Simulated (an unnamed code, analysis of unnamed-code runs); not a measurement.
# Charge state −1 of Na_i (8-fold void) in NaF (Fm-3m), part 2 of 2

How does the lattice of NaF (Fm-3m) respond to Na_i (8-fold void) at charge −1, and which states lie at the filling edge? The model is a cell of 54 host atoms with 1 Na put in.

unnamed code; plane-wave PAW DFT, PBEsol; relaxation and single points of a defect supercell at fixed charge in a uniform background.

So far: Starting point; Relaxing the atoms, PBEsol.

**3. Single point on the relaxed structure**

Level of this step: plane-wave PAW DFT, PBEsol; single point of a charged defect supercell on the structure relaxed with PBEsol; PAW set soft_1 (unnamed code).

This run also reports how far each state near the gap is spread.

File qm1.point/input.yaml:

```yaml
crystal:
  checkpoint: "../qm1.relax_smeared.run"
  host: checkpoint
total_charge: -1
basis:
  ecutwfc: 420
  xc_grid: 2
hamiltonian:
  xc: pbesol
  pseudopotentials: { kind: paw, paw: { folder: soft_1 }, xc_functional: pbe }
kpoints:
  mp_grid: { grid: [1, 1, 1] }
scf:
  occupations: { method: fermi_dirac, width: 0.01 }
  max_iter: 100
output:
  forces: true
  eigenvalues: true
  charged_corrections:
    epsilon: 1.89
    static_epsilon: 5.29
    defect_position: [0.25, 0.25, 0.916667]
  eigenstates: { localisation: true }
  populations: true
  band_densities: [{ bands: [v1, v1] }, { bands: [c1, c1] }]
  write_density: true
  write_potential: true
  volumetric_format: npy
  elf: true
checkpoint:
  read: "../qm1.relax_smeared.run"
  write: "../qm1.point.run"
  compress: false
  write_wavefunctions: false
  write_every: 100000
```

On the command line:

```sh
$ dft run input.yaml --threads 4 --pin off --max-ram 11304MiB --backend cpu --events-out ev --progress --plain --runs-dir out
```

Numbers of over 12 decimals in the logs are rounded to 6 here.

What it wrote:

```text
[...]
crystal.checkpoint: the structure is that of <dir>, a `relax` run, at its step 5: its result, under pbesol at a charge of -1 e; 55 atoms read, 0 with a starting moment; crystal.structure_sha256 for this input is
[...]
Crystal: 55 atoms, lattice volume = 669.009 Å³
Basis set: ecut = 420 eV, 13107 PW (Γ), exchange–correlation on 144×144×144 points (8 copies of the dense FFT grid, shifted against one another)
Bands: 276, of which v1, the nominal top of the filled ones, is band 221 counted from 1 (220 counted from 0)
Symmetry: 1 space group operations
[...]
k-points: 1
[...]
SCF iter   1: F=—  HF=-62996.437308 eV  |F-HF|=—  |Δ(HF+E_count)|=         —  Δρ=1.83e-6  dr2=1.34e-8  ethr=9.56e-12  ⟨swp⟩=4.0  Hψ=674  notcnv=0
[...]
SCF iter   2: F=-62996.437308 eV  HF=-62996.437308 eV  |F-HF|=1.35e-9  |Δ(HF+E_count)|=  1.31e-10  Δρ=6.47e-7  dr2=2.51e-9  ethr=3.02e-12  ⟨swp⟩=7.0  Hψ=1290  notcnv=0
SCF 1 converged in 2 iterations: F = -62996.437308 eV  dr2 = 2.51e-9
[...]
SCF converged after 2 iterations
Free energy (F): -62996.437308 eV
[...]
Internal energy: -62996.437308 eV  (E = F + TS)
E sigma→0 (E₀):  -62996.437308 eV
Fermi energy:    8.345558 eV
[...]
--- Forces (eV/Å), atoms counted from 1 ---
  atom   1  Na    -0.00000923     0.00003801     0.00084172
  atom   2  F      0.00187752     0.00558663    -0.00079422
  [... 3 atoms left out ...]
  atom   6  F     -0.00044036    -0.00403058    -0.00265231
  atom   7  Na    -0.00524425     0.00157186     0.00544676
  [... 4 atoms left out ...]
  atom  12  F      0.00509768    -0.00151203     0.00090686
  [... 6 atoms left out ...]
  atom  19  Na     0.00662727    -0.00481049     0.00526601
  [... 1 atom left out ...]
  atom  21  Na     0.00046323     0.00061661    -0.00066857
  [... 2 atoms left out ...]
  atom  24  F     -0.00050223     0.00519426     0.00393933
  atom  25  Na    -0.00731930    -0.00685849    -0.00692252
  [... 3 atoms left out ...]
  atom  29  Na     0.00158450     0.00255102    -0.00297775
  [... 25 atoms left out ...]
  atom  55  Na    -0.00124590     0.00525460    -0.00080305
  max |Σ_I F_I| component: 1.00e-5 eV/Å
--- Charged-cell corrections in eV (Makov–Payne, q = -1.000 e, ε = 1.890 of the electrons, 5.290 with the ions) ---
[...]
E_corr1          = +1.258024  (monopole, q²α_M/2εL)
  F Makov-Payne    = n/a  (the rows are of the electrons' constant alone; dft place-levels tells what screens the charge)
[...]
--- Band table (eV) ---
[...]
--- Löwdin populations: 55 sites ---
  site symbol       q [e]
     0     Na      8.2642
     1      F      7.7500
  [... 3 atoms left out ...]
     5      F      7.7500
     6     Na      8.2847
  [... 4 atoms left out ...]
    11      F      7.7500
  [... 6 atoms left out ...]
    18     Na      8.2843
  [... 1 atom left out ...]
    20     Na      8.2644
  [... 2 atoms left out ...]
    23      F      7.7500
    24     Na      8.2849
  [... 3 atoms left out ...]
    28     Na      8.2842
  [... 25 atoms left out ...]
    54     Na      8.3033
  spilling = 0.002912 (of n_electrons = 442.000000)
--- Band densities, each state counted as filled ---
  window                                       electrons  max residual (eV)  cut levels
  bands: [v1, v1]                               2.000000             2.2e-9           0
  bands: [c1, c1]                               2.000000             2.4e-5           0
```

Wall time 3.8 s (4 threads of Arm Neoverse V1, shared host); peak memory 0.86 GiB; 14 s of CPU time.

States next to the filling edge at the first k-point, on the run's own zero (eigenstates.tsv). The participation number counts the atoms that a state is spread over, of 55; bands count from 0.

```
spin  band  energy (eV)  occupation  participation  largest share on  share
both   215        0.893        2.00            9.4               F40   0.16
both   216        0.893        2.00           10.6               F42   0.17
both   217        1.034        2.00           16.9               F50   0.11
both   218        1.034        2.00           16.6               F52   0.12
both   219        1.034        2.00           17.3               F46   0.11
both   220        7.030        2.00           52.0              Na25   0.03
both   221        9.661        0.00           29.0              Na55   0.09
both   222        9.817        0.00           29.1              Na25   0.05
both   223        9.825        0.00           30.9              Na19   0.07
both   224        9.826        0.00           31.4              Na29   0.07
both   225       10.062        0.00           27.9               F26   0.11
```

Under PBEsol at the zone centre alone, the highest filled state is spread over 52 of 55 atoms, and the lowest empty one, 2.63 eV above it, is spread over 29 of 55 atoms.

Löwdin populations of the atoms near the centre, and their excess over far atoms of the same element, which can also hold differences between inequivalent host sites (the log counts sites from 0):

```
atom  distance from the centre (Å)  electrons  excess
Na55                          0.01      8.303   0.043
  F2                          2.06      7.750   0.001
  F6                          2.07      7.750   0.001
 F24                          2.07      7.750   0.001
 F12                          2.08      7.750   0.001
Na19                          2.40      8.284   0.024
 Na7                          2.41      8.285   0.025
Na25                          2.41      8.285   0.025
```

Smooth density of the highest filled band in the ac plane at fractional y = 0.250, through the centre, with atoms of Na within 0.45 Å of it.

Ten steps, logarithmic in the rise over the least value, from '0' (0.02 × 1e-2 Å⁻³) to '9' (1.74 × 1e-2 Å⁻³), each cell a mean:
```
7788746668877777766545667777
7777659976777777776655567777
7655657974655567776543356777
6532345555542346776540125677
6531335777752324666641122566
5553125788875213565554101455
3455556777777655554445444454
3356667777677776665435555555
5456677777656777776545566666
5555677777655677776655566666
5433466776643467776543356666
5410146676530135676530124566
5520214566640214566641222456
5542003455553003555553101455
3455444543345444554345444454
4356666654345666665335666665
6556677766545666666545667776
6656677776655666766655667777
6544567776543456666543456777
7521356777530235666541135677
7641336777640213566641123567
7764125777653103555554202456
6777556777655544554345544555
6788755788766666665335666666
```
Columns run along a (9.8 Å), rows up along c (9.8 Å). Atoms in or near the plane, at fractional coordinates: Na at (0.25, 0.92).

Smooth density of the lowest empty band in the ac plane at fractional y = 0.250, through the centre, with atoms of Na within 0.45 Å of it.

Values in units of 1e-2 Å⁻³, 13 rows by 16 columns, each cell a mean:
```
1.1 2.1 1.8 2.3 2.9 2.3 1.8 0.9 0.3 0.0 0.0 0.0 0.0 0.0 0.1 0.4
0.4 0.4 0.7 1.2 3.0 0.8 0.8 0.4 0.4 0.2 0.0 0.0 0.0 0.0 0.0 0.2
0.2 0.2 0.2 0.6 1.9 2.2 1.0 0.2 0.1 0.2 0.1 0.0 0.0 0.0 0.0 0.0
0.0 0.1 0.2 0.4 1.3 1.9 1.6 0.7 0.3 0.2 0.1 0.0 0.1 0.1 0.1 0.0
0.1 0.0 0.1 0.3 0.5 0.6 0.5 0.6 0.4 0.2 0.1 0.0 0.1 0.3 0.4 0.3
0.2 0.0 0.0 0.0 0.1 0.1 0.0 0.1 0.1 0.1 0.0 0.0 0.1 0.3 0.5 0.5
0.2 0.1 0.0 0.0 0.0 0.0 0.0 0.1 0.0 0.0 0.0 0.0 0.0 0.1 0.2 0.3
0.0 0.0 0.0 0.0 0.1 0.0 0.0 0.0 0.0 0.0 0.0 0.1 0.1 0.0 0.0 0.0
0.0 0.0 0.0 0.0 0.0 0.0 0.0 0.1 0.0 0.1 0.0 0.0 0.0 0.0 0.0 0.0
0.2 0.2 0.2 0.2 0.1 0.0 0.0 0.0 0.1 0.1 0.1 0.0 0.0 0.0 0.0 0.2
0.5 0.2 0.2 0.4 0.5 0.1 0.0 0.0 0.0 0.1 0.1 0.0 0.0 0.0 0.1 0.4
1.1 0.7 0.3 0.4 1.2 0.7 0.1 0.1 0.0 0.0 0.0 0.0 0.0 0.1 0.0 0.4
1.2 2.4 1.5 0.9 2.2 2.1 0.8 0.2 0.0 0.0 0.0 0.0 0.0 0.0 0.1 0.3
```
Columns run along a (9.8 Å), rows up along c (9.8 Å). Atoms in or near the plane, at fractional coordinates: Na at (0.25, 0.92).

Electrostatic potential energy in the ac plane at fractional y = 0.250, through the centre, with atoms of Na within 0.45 Å of it. With pseudopotentials it is smooth inside the atoms' cores, unlike the true potential.

Values in eV, 13 rows by 16 columns, each cell a mean:
```
  5   4  -1 -12 -10   0   4   5   7   7   6   2   4   7   7   6
  8   7   4  -6 -11  -5   5   6   8   8   8   8   6   7   8   8
  6   6  -1   5   1   1   5   1   3   7   5   7   3   0   7   5
 -5   4   7   8   5   2   4   7   7   6  -1  -4   5   7   7   2
 -2   1   6   8   6   2  -1   4   7   7   4  -2   3   7   8   5
  7   6   7   8   7   6   5   5   7   8   8   7   6   7   8   8
  7   5  -2   7   6   6   7   0   5   7   6   7   2   1   7   6
 -1   5   5   7   4  -2   3   6   6   6   0   0   6   5   7   2
 -5   0   6   8   6  -4  -4   5   8   7   1  -7   2   7   8   4
  6   5   7   8   7   6   5   6   8   8   7   5   5   7   8   7
  8   6   2   8   7   7   7   3   7   8   7   8   4   5   7   7
  5   6   2   6   6   3   4   3   4   6   3   4   5   3   5   2
  0   4   3   1   3   2  -1   4   7   6  -2  -8   3   7   6   1
```
Columns run along a (9.8 Å; values clipped at the 3rd and 97th percentile), rows up along c (9.8 Å). Atoms in or near the plane, at fractional coordinates: Na at (0.25, 0.92).

From the caveats of place-levels on the PBEsol run of this state at the zone centre alone, each cut to its opening words:

- charge −1: it parts from the run at its places by a charge that spreads by about 2.8 Å along one vector (1.4 Å or more is wide), by its potential at epsilon 1.89, taken [...]
- charge −1: its only k-point is the zone centre, where a defect's energies can be off by tenths of an eV or more
- charge −1: its alignment with the host at atomic sites is doubtful: the mean over the far sites moves by -0.1800 eV from their farther parts to their nearer, more than [...]
- charge −1: its displacements don't fall off away from the defect: farther atoms stand 0.023 Å off the host's places

**4. What came out**

| Property | Result |
| --- | --- |
| charge | −1 |
| total moment | none, the run has no spin polarisation |
| energy gained in the first finished relaxation of this state as set up | 2.45 eV, from the start as set up |
| largest displacement from the places given at the start | 0.41 Å |
| neighbours of Na55 | F 2.07, F 2.07, F 2.07, F 2.07, Na 2.41, Na 2.41, Na 2.41, Na 2.41 Å |
| highest filled state at the first k-point | spread over 52 of 55 atoms |
| lowest empty state at the first k-point | 2.63 eV above it, spread over 29 of 55 atoms |

**Reading.** At charge −1 the cell relaxes by 2.45 eV from its start (a figure that depends in part on that start) in its first finished relaxation; after the last one (PBEsol) atoms stand up to 0.41 Å from the places given at the start; at the first k-point the highest filled state is spread over 52 of 55 atoms and the lowest empty one lies 2.63 eV above it. place-levels (PBEsol) holds charge −1 at 0 μB, and puts (0/−1) at 6.24 eV above the valence top, with a gap of 6.20 eV. The energy fell by 2.452 eV from the randomly displaced start; against the sites as typed, Na25 ends farthest off, by 0.41 Å, once the mean shift is taken out. Against a neutral run at the same places, place-levels reads the difference in charge as wide (2.85 Å where it is widest against the cell, wide from 1.39 Å); the carrier so read can be that of either run. Limits: sampling at the zone centre alone can move energies of charged and open-shell states by tenths of an eV or more in cells of this size; PBEsol makes the gap too small and tends to spread out bound carriers.

[Logs are printed without paths, hosts, clocks, repeated set-up lines and the standing remarks that a program may print on its own settings, such as how far it seeks lower states.]

[Hosts, paths, dates, database ids (printed as entryN), source tags and the programs' standing remarks are cut or masked in the printed files.]

[A defect's name tells the site on which it was built; relaxed atoms can leave that site.]

[For some hosts the program warned that the k-mesh of the response run may be too coarse for force constants and the static dielectric constant; such warnings are not shown here.]
